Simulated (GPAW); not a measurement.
# Near-edge structure at the Cl K edge of RbCl (Pm-3m), part 2 of 3

How does the Cl K edge of RbCl (Pm-3m) move when the bonds are compressed or stretched?

GPAW 26.7.0; X-ray absorption from dipole matrix elements to empty bands, plane-wave PAW LDA.

So far. Step 2 (The field without a hole): The mesh shows a gap of 5.34 eV, so the hole is first treated in a charged cell, without the excited electron.

### Step 4. Spectrum with FCH, Cl atom 2

The holes are 6.5 Å apart. In GPAW the data set carries the hole's charge, so charge=0 means a charged cell and charge=-1 a neutral one. The excited electron is left out and a uniform background balances the charge. After the field has converged, empty bands are computed with the density fixed and the dipole matrix elements are summed.

The absorber has 8 Rb at 3.24 Å (cubic, site symmetry m-3m).

xas.py

```python
import numpy as np
from ase import Atoms
from ase.parallel import parprint, paropen
from gpaw import GPAW, PW, FermiDirac, Mixer, MixerDif, setup_paths
from gpaw.test import gen
setup_paths.insert(0, '.')
gen('Cl', name='fch1s', xcname='LDA', corehole=(1, 0, 1), write_xml=True)
from gpaw.mpi import world
world.barrier()

atoms = Atoms('Rb4Cl4',
    cell=[[3.74, 3.74, 3.74],
     [-3.74, 3.74, -3.74],
     [-3.74, -3.74, 3.74]],
    scaled_positions=[[0, 0, 0],
     [0, 0.5, 0.5],
     [0.5, 0, 0.5],
     [0.5, 0.5, 0],
     [0.5, 0, 0],
     [0.5, 0.5, 0.5],
     [0, 0, 0.5],
     [0, 0.5, 0]],
    pbc=True)
atoms.calc = calc = GPAW(legacy_gpaw=True, mode=PW(430), xc='LDA', setups={4: 'fch1s'},
    kpts={'size': (4, 4, 4), 'gamma': True}, occupations=FermiDirac(0.02),
    charge=0, mixer=Mixer(0.1, 5, 50), maxiter=150,
    convergence={'density': 0.0001}, txt='scf.txt')
energy = atoms.get_potential_energy() + calc.get_reference_energy()
ef = calc.get_fermi_level()
out = dict(energy=energy, fermi=ef, forces=atoms.get_forces().tolist())
parprint(f'all-electron energy {energy:.4f} eV, Fermi level {ef:.4f} eV')
ev = np.array([[calc.get_eigenvalues(k, s) for k in range(len(calc.get_ibz_k_points()))] for s in range(calc.get_number_of_spins())])
out['homo'], out['lumo'], out['counts'] = ev[ev < ef].max(), ev[ev > ef].min(), sorted(set((ev < ef).sum((0, 2)).tolist()))
out['filled'] = (ev[:, 0] < ef).sum(1).tolist()

from ase.units import Ha
from gpaw.xas import dipole_matrix_elements
nb = int(calc.get_number_of_electrons() / 2) + 127
top, nb = nb, nb + 8 + nb // 12
nscf = calc.fixed_density(kpts={'size': (4, 4, 4), 'gamma': True}, nbands=nb,
    convergence={'bands': top, 'eigenstates': 1e-5}, maxiter=60, txt='nscf.txt')
cell = atoms.cell.array
ops = [cell.T @ U.T @ np.linalg.inv(cell.T) for U in nscf.wfs.kd.symmetry.op_scc]
filled = [32]  # bands filled in the ground state, by spin
E = np.arange(-6, 34, 0.1)
fwhm = np.interp(E, [4, 25], [0.9, 3.5])
Y, X, zero, highest = 0, 0, 1e9, 1e9
for spin in range(nscf.get_number_of_spins()):
    wfs = nscf.wfs
    A = dipole_matrix_elements(wfs.setups[4])
    eps = np.zeros((wfs.kd.nibzkpts, nb))
    d = np.zeros((3, A.shape[1], wfs.kd.nibzkpts, nb), complex)
    for kpt in wfs.kpt_u:
        if kpt.s == spin and 4 in kpt.P_ani:
            eps[kpt.k] = kpt.eps_n * Ha
            d[:, :, kpt.k] = (kpt.weight * wfs.nspins / 2) ** 0.5 * np.inner(A, kpt.P_ani[4])
    world.sum(eps)
    world.sum(d)
    T = np.einsum('amkn,bmkn->abkn', d, d.conj()).real
    T = sum(np.einsum('ai,ijkn,bj->abkn', R, T, R) for R in ops) / len(ops)
    empty = np.ones_like(eps, bool) & (np.arange(nb) >= filled[spin])
    zero, highest = min(zero, eps[empty].min()), min(highest, eps[:, top - 1].min())
    lines = [(eps, T, empty)] if spin == 0 else lines + [(eps, T, empty)]
for eps, T, empty in lines:
    f = np.einsum('aakn->akn', T).reshape(3, -1)
    x = eps.ravel() - zero
    w = np.interp(x, E, fwhm) / 2.35482
    g = np.exp(-0.5 * ((E[:, None] - x) / w) ** 2) / (w * (2 * np.pi) ** 0.5)
    Y = Y + (f * empty.ravel()) @ g.T
    X = X + (f * ~empty.ravel()) @ g.T
out.update(E=E.round(2).tolist(), xas=Y.tolist(), xes=X.tolist(), zero=zero, valid=highest - zero, nk=len(eps), nb=nb)
for i in range(0, len(E), 10):
    parprint(f'{E[i]:7.2f}', *(f'{v:10.3e}' for v in Y[:, i]))
import json
with paropen('out.json', 'w') as f:
    json.dump(out, f)
```

Command:

```sh
$ OMP_NUM_THREADS=1 mpirun -n 2 gpaw python xas.py
```

Numbers of over 12 decimals in the logs are rounded to 6 here.

Output:

```text
Input parameters:
  convergence: {density: 0.0001}
  kpts: {gamma: True,
         size: (4, 4, 4)}
  maxiter: 150
  mixer: {backend: pulay,
          beta: 0.1,
          method: separate,
          nmaxold: 5,
          weight: 50}
  mode: {ecut: 430.0,
         name: pw}
  occupations: {fixmagmom: False,
                name: fermi-dirac,
                width: 0.02}
  setups: {4: fch1s}

Initialize ...

[... PAW data sets ...]

Reference energy: -371267.476403  # eV

Spin-paired calculation

[... convergence settings ...]
Symmetries present (total): 12
  [... symmetry matrices ...]

64 k-points: 4 x 4 x 4 Monkhorst-Pack grid + [1/8,1/8,1/8]
13 k-points in the irreducible part of the Brillouin zone
       k-points in crystal coordinates                weights
   0:     0.00000000    0.00000000    0.00000000          1/64
   1:     0.00000000    0.25000000    0.00000000          6/64
   2:     0.00000000    0.50000000    0.25000000          6/64
   3:     0.00000000    0.50000000    0.50000000          3/64
   4:     0.25000000    0.00000000    0.00000000          6/64
   5:     0.25000000    0.25000000   -0.25000000          6/64
   6:     0.25000000    0.25000000    0.25000000          2/64
   7:     0.25000000    0.50000000    0.25000000         12/64
   8:     0.25000000    0.50000000    0.50000000          6/64
   9:     0.50000000    0.25000000    0.25000000          6/64
          ...
  12:     0.50000000    0.50000000    0.50000000          1/64

Wave functions: Plane wave expansion
  Cutoff energy: 430.000 eV
  Number of coefficients (min, max): 4189, 4252
  Pulay-stress correction: 0.000000 eV/Ang^3 (de/decut=0.000000)
  Using FFTW library
  Wavefunction extrapolation:
    Improved wavefunction reuse through dual PAW basis

Occupation numbers: Fermi-Dirac:
  width: 0.0200  # eV

Eigensolver
   Davidson(niter=2)

Densities:
  Coarse grid: 32*32*32 grid
  Fine grid: 64*64*64 grid
  Total Charge: 1.000000

Density mixing:
  Method: separate
  Backend: pulay
  Linear mixing parameter: 0.1
  old densities: 5
  Width of damping distribution: 1.1
  Damping of long wavelength oscillations: 50

[... Hamiltonian set-up ...]
Number of atoms: 8
Number of atomic orbitals: 36
Number of bands in calculation: 36
Number of valence electrons: 64
Bands to converge: occupied

... initialized

Initializing position-dependent things.

Density initialized from atomic densities
Creating initial wave functions:
  36 bands from LCAO basis set

                  Rb
              Cl        Cl
                    Rb

            Cl
        Rb        Rb
              Cl

Atomic positions and initial magnetic moments

Positions:
   0 Rb     0.000000    0.000000    0.000000    ( 0.0000,  0.0000,  0.0000)
   1 Rb    -3.740000    0.000000    0.000000    ( 0.0000,  0.0000,  0.0000)
   2 Rb     0.000000    0.000000    3.740000    ( 0.0000,  0.0000,  0.0000)
   3 Rb     0.000000    3.740000    0.000000    ( 0.0000,  0.0000,  0.0000)
   4 Cl     1.870000    1.870000    1.870000    ( 0.0000,  0.0000,  0.0000)
   5 Cl    -1.870000    1.870000    1.870000    ( 0.0000,  0.0000,  0.0000)
   6 Cl    -1.870000   -1.870000    1.870000    ( 0.0000,  0.0000,  0.0000)
   7 Cl    -1.870000    1.870000   -1.870000    ( 0.0000,  0.0000,  0.0000)

Unit cell:
           periodic     x           y           z      points  spacing
  1. axis:    yes    3.740000    3.740000    3.740000    32     0.1653
  2. axis:    yes   -3.740000    3.740000   -3.740000    32     0.1653
  3. axis:    yes   -3.740000   -3.740000    3.740000    32     0.1653

  Lengths:   6.477870   6.477870   6.477870
  Angles:  109.471221 109.471221 109.471221

Effective grid spacing dv^(1/3) = 0.1855

iter:   1   -47.320793
iter:   2   -46.536128   -1.92  -1.28
iter:   3   -45.101714   -1.58  -1.35
iter:   4   -44.967069   -2.32  -1.56
iter:   5   -44.940120   -2.75  -1.69
iter:   6   -44.920345   -2.96  -2.22
iter:   7   -44.916022c  -3.63  -2.48
iter:   8   -44.915269c  -4.83  -2.88
iter:   9   -44.915756c  -4.51  -3.12
iter:  10   -44.915224c  -4.85  -3.02
iter:  11   -44.915225c  -6.11  -3.89
iter:  12   -44.915224c  -7.38  -3.89
iter:  13   -44.915223c  -7.37  -4.01c
iter:  14   -44.915223c  -8.35c -4.44c

Converged after 14 iterations.

Dipole moment: (0.000000, 0.000000, 0.000000) |e|*Ang

Energy contributions relative to reference atoms: (reference = -371267.476403)

Kinetic:        +21.370326
Potential:      -34.155098
External:        +0.000000
XC:             -32.147752
Entropy (-ST):   -0.000000
Local:           +0.017300
SIC:             +0.000000
--------------------------
Free energy:    -44.915223
Extrapolated:   -44.915223

Showing only first 2 kpts
 Kpt  Band  Eigenvalues  Occupancy
  0    30      2.54668    2.00000
  0    31      2.54668    2.00000
  0    32      6.92969    0.00000
  0    33      8.09090    0.00000

  1    30      2.30689    2.00000
  1    31      2.47939    2.00000
  1    32      7.64877    0.00000
[...]
Fermi level: 4.31986

Gap: 4.383 eV
Transition (v -> c):
  (s=0, k=0, n=31, [0.00, 0.00, 0.00]) -> (s=0, k=0, n=32, [0.00, 0.00, 0.00])
No difference between direct/indirect transitions

Forces in eV/Ang:
  0 Rb    0.00000    0.00000    0.00000
  1 Rb    0.00000    0.00000    0.00000
  2 Rb    0.00000   -0.00000   -0.00000
  3 Rb   -0.00000    0.00000   -0.00000
  4 Cl   -0.00000   -0.00000   -0.00000
  5 Cl    0.00000   -0.00000   -0.00000
  6 Cl    0.00000    0.00000    0.00000
  7 Cl   -0.00000    0.00000   -0.00000
Scalar-relativistic atomic LDA calculation for Cl (Chlorine, Z=17)
Core hole in 1s state (1s occupation: 1.0)
450 radial gridpoints.
|------------------------------------------------|
|------------------------------------------------|
[... the atom generator's iteration count ...]

Energy contributions:
-------------------------
Kinetic:     +356.732518
XC:           -22.239746
Potential:   -690.338691
-------------------------
Total:       -355.845919

state      eigenvalue         ekin         rmax
-----------------------------------------------
1s^1.0 :  -107.726002   141.772241        0.059
2s^2.0 :   -10.972790    23.767707        0.349
2p^6.0 :    -8.968435    23.615349        0.282
3s^2.0 :    -1.303438     4.240034        1.185
3p^5.0 :    -0.820961     3.450540        1.257
-----------------------------------------------
(units: Bohr and Hartree)

Generating PAW setup
Kinetic energy of the core from tauc = 331.998599
Cutoffs:
rc(s)=1.500
rc(p)=1.500
rc(d)=1.500
rc(vbar)=1.350
rc(comp)=1.500
rc(nct)=1.500

Kinetic energy of the core states: 330.999752
Charge: 1.0
Core electrons: 9.0
Valence electrons: 7.0
Pseudo-core charge: 0.090694
Shape function alpha=4.444
Pseudo-electron charge 7.494753
state    eigenvalue         norm
--------------------------------
3s(2) :    -1.303438     1.198160
*s    :    -0.303438
3p(5) :    -0.820961     1.001548
*p    :     0.179039
*d    :     0.000000
--------------------------------

Diagonalizing with gridspacing h=0.050

state   all-electron     PAW
-------------------------------
3s:      -1.303438    -1.304343
3p:      -0.820961    -0.822054
*d:                   -0.151956
*f:                   -0.015229
-------------------------------
all-electron energy -371312.3916 eV, Fermi level 4.3199 eV
[...]
31.00  1.397e-06  1.397e-06  1.397e-06
  32.00  1.484e-06  1.484e-06  1.484e-06
  33.00  1.643e-06  1.643e-06  1.643e-06
```

Elapsed: 2.2 min, on 2 MPI ranks of Arm Neoverse V1, shared host; peak memory 0.38 GiB.

The Cl K spectrum, Cl atom 2, full core hole (charged cell) (energy from the lowest empty level; intensity scaled to a mean of 1 over the first 20 eV):

```csv
E (eV),intensity
-2.0,0.00
-1.5,0.00
-1.0,0.00
-0.5,0.00
0.0,0.01
0.5,0.08
1.0,0.21
1.5,0.65
2.0,1.26
2.5,1.50
3.0,1.71
3.5,1.52
4.0,1.72
4.5,2.05
5.0,2.11
5.5,1.94
6.0,1.62
6.5,1.06
7.0,0.64
7.5,0.41
8.0,0.35
8.5,0.46
9.0,0.61
9.5,0.69
10.0,0.67
10.5,0.55
11.0,0.46
11.5,0.48
12.0,0.60
12.5,0.73
13.0,0.83
13.5,0.88
14.0,0.90
14.5,0.92
15.0,0.94
15.5,0.96
16.0,0.98
16.5,1.04
17.0,1.15
17.5,1.27
18.0,1.37
18.5,1.40
19.0,1.35
19.5,1.25
20.0,1.13
20.5,1.02
21.0,0.94
21.5,0.87
22.0,0.82
22.5,0.81
23.0,0.84
23.5,0.91
24.0,0.99
24.5,1.07
25.0,1.13
25.5,1.16
26.0,1.15
26.5,1.13
27.0,1.08
27.5,1.02
28.0,0.95
```

Main maxima below 24 eV (height): 3.1 eV (1.71), 4.8 eV (2.13), 9.6 eV (0.70) and 18.4 eV (1.40). A K edge sees empty p states on the absorber.

The hole costs E(hole) − E(ground) = 2819.99 eV, and the lowest empty level of the hole cell on the spectrum's mesh lies at 6.93 eV, which puts the zero at 2826.92 eV. One term is added: -17.80 eV, since the hole is spin-paired here and a spin-polarised one costs that much less in the free atom (computed apart). The photon energy is then 2809.12 eV. The functional and the charged cell's background leave an error in such absolute values: in the free atom LDA prices this hole 9.7 eV below PBE (computed apart), and PBE is itself good to a few eV.

### Step 5. Reference energy of the supercell

The cell changes for the next run, so it gets a reference energy of its own.

The cell differs from the one that the last finished run ended in (a 6.478 → 6.346 Å, b 6.478 → 6.346 Å, c 6.478 → 6.346 Å).

scf.py

```python
import numpy as np
from ase import Atoms
from ase.parallel import parprint, paropen
from gpaw import GPAW, PW, FermiDirac, Mixer, MixerDif, setup_paths
from gpaw.test import gen
setup_paths.insert(0, '.')
gen('Cl', name='nch1s', xcname='LDA', corehole=(1, 0, 0), write_xml=True)
from gpaw.mpi import world
world.barrier()

atoms = Atoms('Rb4Cl4',
    cell=[[3.66365205, 3.66365205, 3.66365205],
     [-3.66365205, 3.66365205, -3.66365205],
     [-3.66365205, -3.66365205, 3.66365205]],
    scaled_positions=[[0, 0, 0],
     [0, 0.5, 0.5],
     [0.5, 0, 0.5],
     [0.5, 0.5, 0],
     [0.5, 0, 0],
     [0.5, 0.5, 0.5],
     [0, 0, 0.5],
     [0, 0.5, 0]],
    pbc=True)
atoms.calc = calc = GPAW(legacy_gpaw=True, mode=PW(430), xc='LDA', setups={4: 'nch1s'},
    kpts={'size': (4, 4, 4), 'gamma': True}, occupations=FermiDirac(0.02),
    charge=0, mixer=Mixer(0.1, 5, 50), maxiter=150,
    convergence={'density': 0.0001}, txt='scf.txt')
energy = atoms.get_potential_energy() + calc.get_reference_energy()
ef = calc.get_fermi_level()
out = dict(energy=energy, fermi=ef, forces=atoms.get_forces().tolist())
parprint(f'all-electron energy {energy:.4f} eV, Fermi level {ef:.4f} eV')
ev = np.array([[calc.get_eigenvalues(k, s) for k in range(len(calc.get_ibz_k_points()))] for s in range(calc.get_number_of_spins())])
out['homo'], out['lumo'], out['counts'] = ev[ev < ef].max(), ev[ev > ef].min(), sorted(set((ev < ef).sum((0, 2)).tolist()))
out['filled'] = (ev[:, 0] < ef).sum(1).tolist()
import json
with paropen('out.json', 'w') as f:
    json.dump(out, f)
```

Command:

```sh
$ OMP_NUM_THREADS=1 mpirun -n 2 gpaw python scf.py
```

Output:

```text
Input parameters:
  convergence: {density: 0.0001}
  kpts: {gamma: True,
         size: (4, 4, 4)}
  maxiter: 150
  mixer: {backend: pulay,
          beta: 0.1,
          method: separate,
          nmaxold: 5,
          weight: 50}
  mode: {ecut: 430.0,
         name: pw}
  occupations: {fixmagmom: False,
                name: fermi-dirac,
                width: 0.02}
  setups: {4: nch1s}

Initialize ...

[...]
3s(2) :    -0.760282     1.143215
*s    :     0.239718
3p(5) :    -0.319739     1.008389
*p    :     0.680261
*d    :     0.000000
--------------------------------

Diagonalizing with gridspacing h=0.050

state   all-electron     PAW
-------------------------------
3s:      -0.760282    -0.760987
3p:      -0.319739    -0.320416
*d:                    0.046341
*f:                    0.076040
-------------------------------
all-electron energy -374132.2067 eV, Fermi level 4.9963 eV
[key lines of the parts left out:]
Converged after 11 iterations.
Dipole moment: (0.000000, 0.000000, 0.000000) |e|*Ang
Free energy:    -28.661369
Fermi level: 4.99632
```

The job ended after 17 s (2 MPI ranks; peak memory 0.24 GiB).

Reference energy: -374132.207 eV with the cores included.

### Step 6. Spectrum with FCH, Cl atom 2

Shorter bonds are expected to push antibonding states and scattering resonances up, and longer ones down; the cell is scaled to test that.

Changed against the first core-hole run: volume scale from 1 to 0.94.

Changes to xas.py since step 4:

```diff
@@ -11,5 +11,5 @@
 atoms = Atoms('Rb4Cl4',
-    cell=[[3.74, 3.74, 3.74],
-     [-3.74, 3.74, -3.74],
-     [-3.74, -3.74, 3.74]],
+    cell=[[3.66365205, 3.66365205, 3.66365205],
+     [-3.66365205, 3.66365205, -3.66365205],
+     [-3.66365205, -3.66365205, 3.66365205]],
     scaled_positions=[[0, 0, 0],
@@ -37,5 +37,5 @@
 from gpaw.xas import dipole_matrix_elements
-nb = int(calc.get_number_of_electrons() / 2) + 127
+nb = int(calc.get_number_of_electrons() / 2) + 120
 top, nb = nb, nb + 8 + nb // 12
-nscf = calc.fixed_density(kpts={'size': (4, 4, 4), 'gamma': True}, nbands=nb,
+nscf = calc.fixed_density(kpts={'size': (5, 5, 5), 'gamma': True}, nbands=nb,
     convergence={'bands': top, 'eigenstates': 1e-5}, maxiter=60, txt='nscf.txt')
```

Command:

```sh
$ OMP_NUM_THREADS=1 mpirun -n 2 gpaw python xas.py
```

Output:

```text
Input parameters:
  convergence: {density: 0.0001}
  kpts: {gamma: True,
         size: (4, 4, 4)}
  maxiter: 150
  mixer: {backend: pulay,
          beta: 0.1,
          method: separate,
          nmaxold: 5,
          weight: 50}
  mode: {ecut: 430.0,
         name: pw}
  occupations: {fixmagmom: False,
                name: fermi-dirac,
                width: 0.02}
  setups: {4: fch1s}

Initialize ...

[...]
*p    :     0.179039
*d    :     0.000000
--------------------------------

Diagonalizing with gridspacing h=0.050

state   all-electron     PAW
-------------------------------
3s:      -1.303438    -1.304343
3p:      -0.820961    -0.822054
*d:                   -0.151956
*f:                   -0.015229
-------------------------------
all-electron energy -371312.7177 eV, Fermi level 5.0071 eV
[...]
32.00  1.320e-06  1.320e-06  1.320e-06
  33.00  1.381e-06  1.381e-06  1.381e-06
[key lines of the parts left out:]
Converged after 13 iterations.
Dipole moment: (0.000000, 0.000000, 0.000000) |e|*Ang
Free energy:    -45.241254
Fermi level: 5.00710
```

The job ended after 2.7 min (2 MPI ranks; peak memory 0.41 GiB).

```csv
E (eV),first run,this run
-2.0,0.00,0.00
-1.0,0.00,0.00
0.0,0.01,0.02
1.0,0.21,0.30
2.0,1.26,1.26
3.0,1.71,1.66
4.0,1.72,1.92
5.0,2.11,1.93
6.0,1.62,1.54
7.0,0.64,0.89
8.0,0.35,0.46
9.0,0.61,0.48
10.0,0.67,0.67
11.0,0.46,0.58
12.0,0.60,0.58
13.0,0.83,0.77
14.0,0.90,0.91
15.0,0.94,0.94
16.0,0.98,0.95
17.0,1.15,0.99
18.0,1.37,1.19
19.0,1.35,1.34
20.0,1.13,1.26
21.0,0.94,1.04
22.0,0.82,0.85
23.0,0.84,0.79
24.0,0.99,0.88
25.0,1.13,1.02
26.0,1.15,1.13
27.0,1.08,1.18
28.0,0.95,1.12
```

This run also has another mesh (5×5×5 against 4×4×4), so the 11 % r.m.s. difference can't be laid on the changed setting alone. The highest intensity below 16 eV goes from 4.8 eV (2.13) to 5.3 eV (2.08).

The photon energy of the zero moves by +0.30 eV.

### Step 7. Supercell without a hole, the energy reference

The cell changes for the next run, so it gets a reference energy of its own.

The cell differs from the one that the last finished run ended in (a 6.346 → 6.412 Å, b 6.346 → 6.412 Å, c 6.346 → 6.412 Å).

Changes to scf.py since step 5:

```diff
@@ -11,5 +11,5 @@
 atoms = Atoms('Rb4Cl4',
-    cell=[[3.66365205, 3.66365205, 3.66365205],
-     [-3.66365205, 3.66365205, -3.66365205],
-     [-3.66365205, -3.66365205, 3.66365205]],
+    cell=[[3.70221964, 3.70221964, 3.70221964],
+     [-3.70221964, 3.70221964, -3.70221964],
+     [-3.70221964, -3.70221964, 3.70221964]],
     scaled_positions=[[0, 0, 0],
```

Command:

```sh
$ OMP_NUM_THREADS=1 mpirun -n 2 gpaw python scf.py
```

Output:

```text
Input parameters:
  convergence: {density: 0.0001}
  kpts: {gamma: True,
         size: (4, 4, 4)}
  maxiter: 150
  mixer: {backend: pulay,
          beta: 0.1,
          method: separate,
          nmaxold: 5,
          weight: 50}
  mode: {ecut: 430.0,
         name: pw}
  occupations: {fixmagmom: False,
                name: fermi-dirac,
                width: 0.02}
  setups: {4: nch1s}

Initialize ...

[...]
3s(2) :    -0.760282     1.143215
*s    :     0.239718
3p(5) :    -0.319739     1.008389
*p    :     0.680261
*d    :     0.000000
--------------------------------

Diagonalizing with gridspacing h=0.050

state   all-electron     PAW
-------------------------------
3s:      -0.760282    -0.760987
3p:      -0.319739    -0.320416
*d:                    0.046341
*f:                    0.076040
-------------------------------
all-electron energy -374132.3196 eV, Fermi level 4.6111 eV
[key lines of the parts left out:]
Converged after 11 iterations.
Dipole moment: (0.000000, 0.000000, 0.000000) |e|*Ang
Free energy:    -28.774254
Fermi level: 4.61111
```

Elapsed: 18 s, on 2 MPI ranks; peak memory 0.24 GiB; 36 s of CPU time.

Reference energy: -374132.320 eV with the cores included.

[end of part 2 of 3]

[Banner, clock and machine lines of the logs are left out without a mark of their own.]

[Logs are printed without paths, hosts, clocks, repeated set-up lines and the standing remarks that a program may print on its own settings, such as how far it seeks lower states.]

[Hosts, paths, dates, database ids (printed as entryN), source tags and the programs' standing remarks are cut or masked in the printed files.]

[Lists of maxima count a maximum above −3 eV only where it reaches 4 % of the highest in the window and stands out from its surroundings by 2 % of it (1.5 % where it reaches 55 %); shoulders and weaker maxima are passed over, and of the rest the first, up to two pre-edge ones and the few strongest are named.]
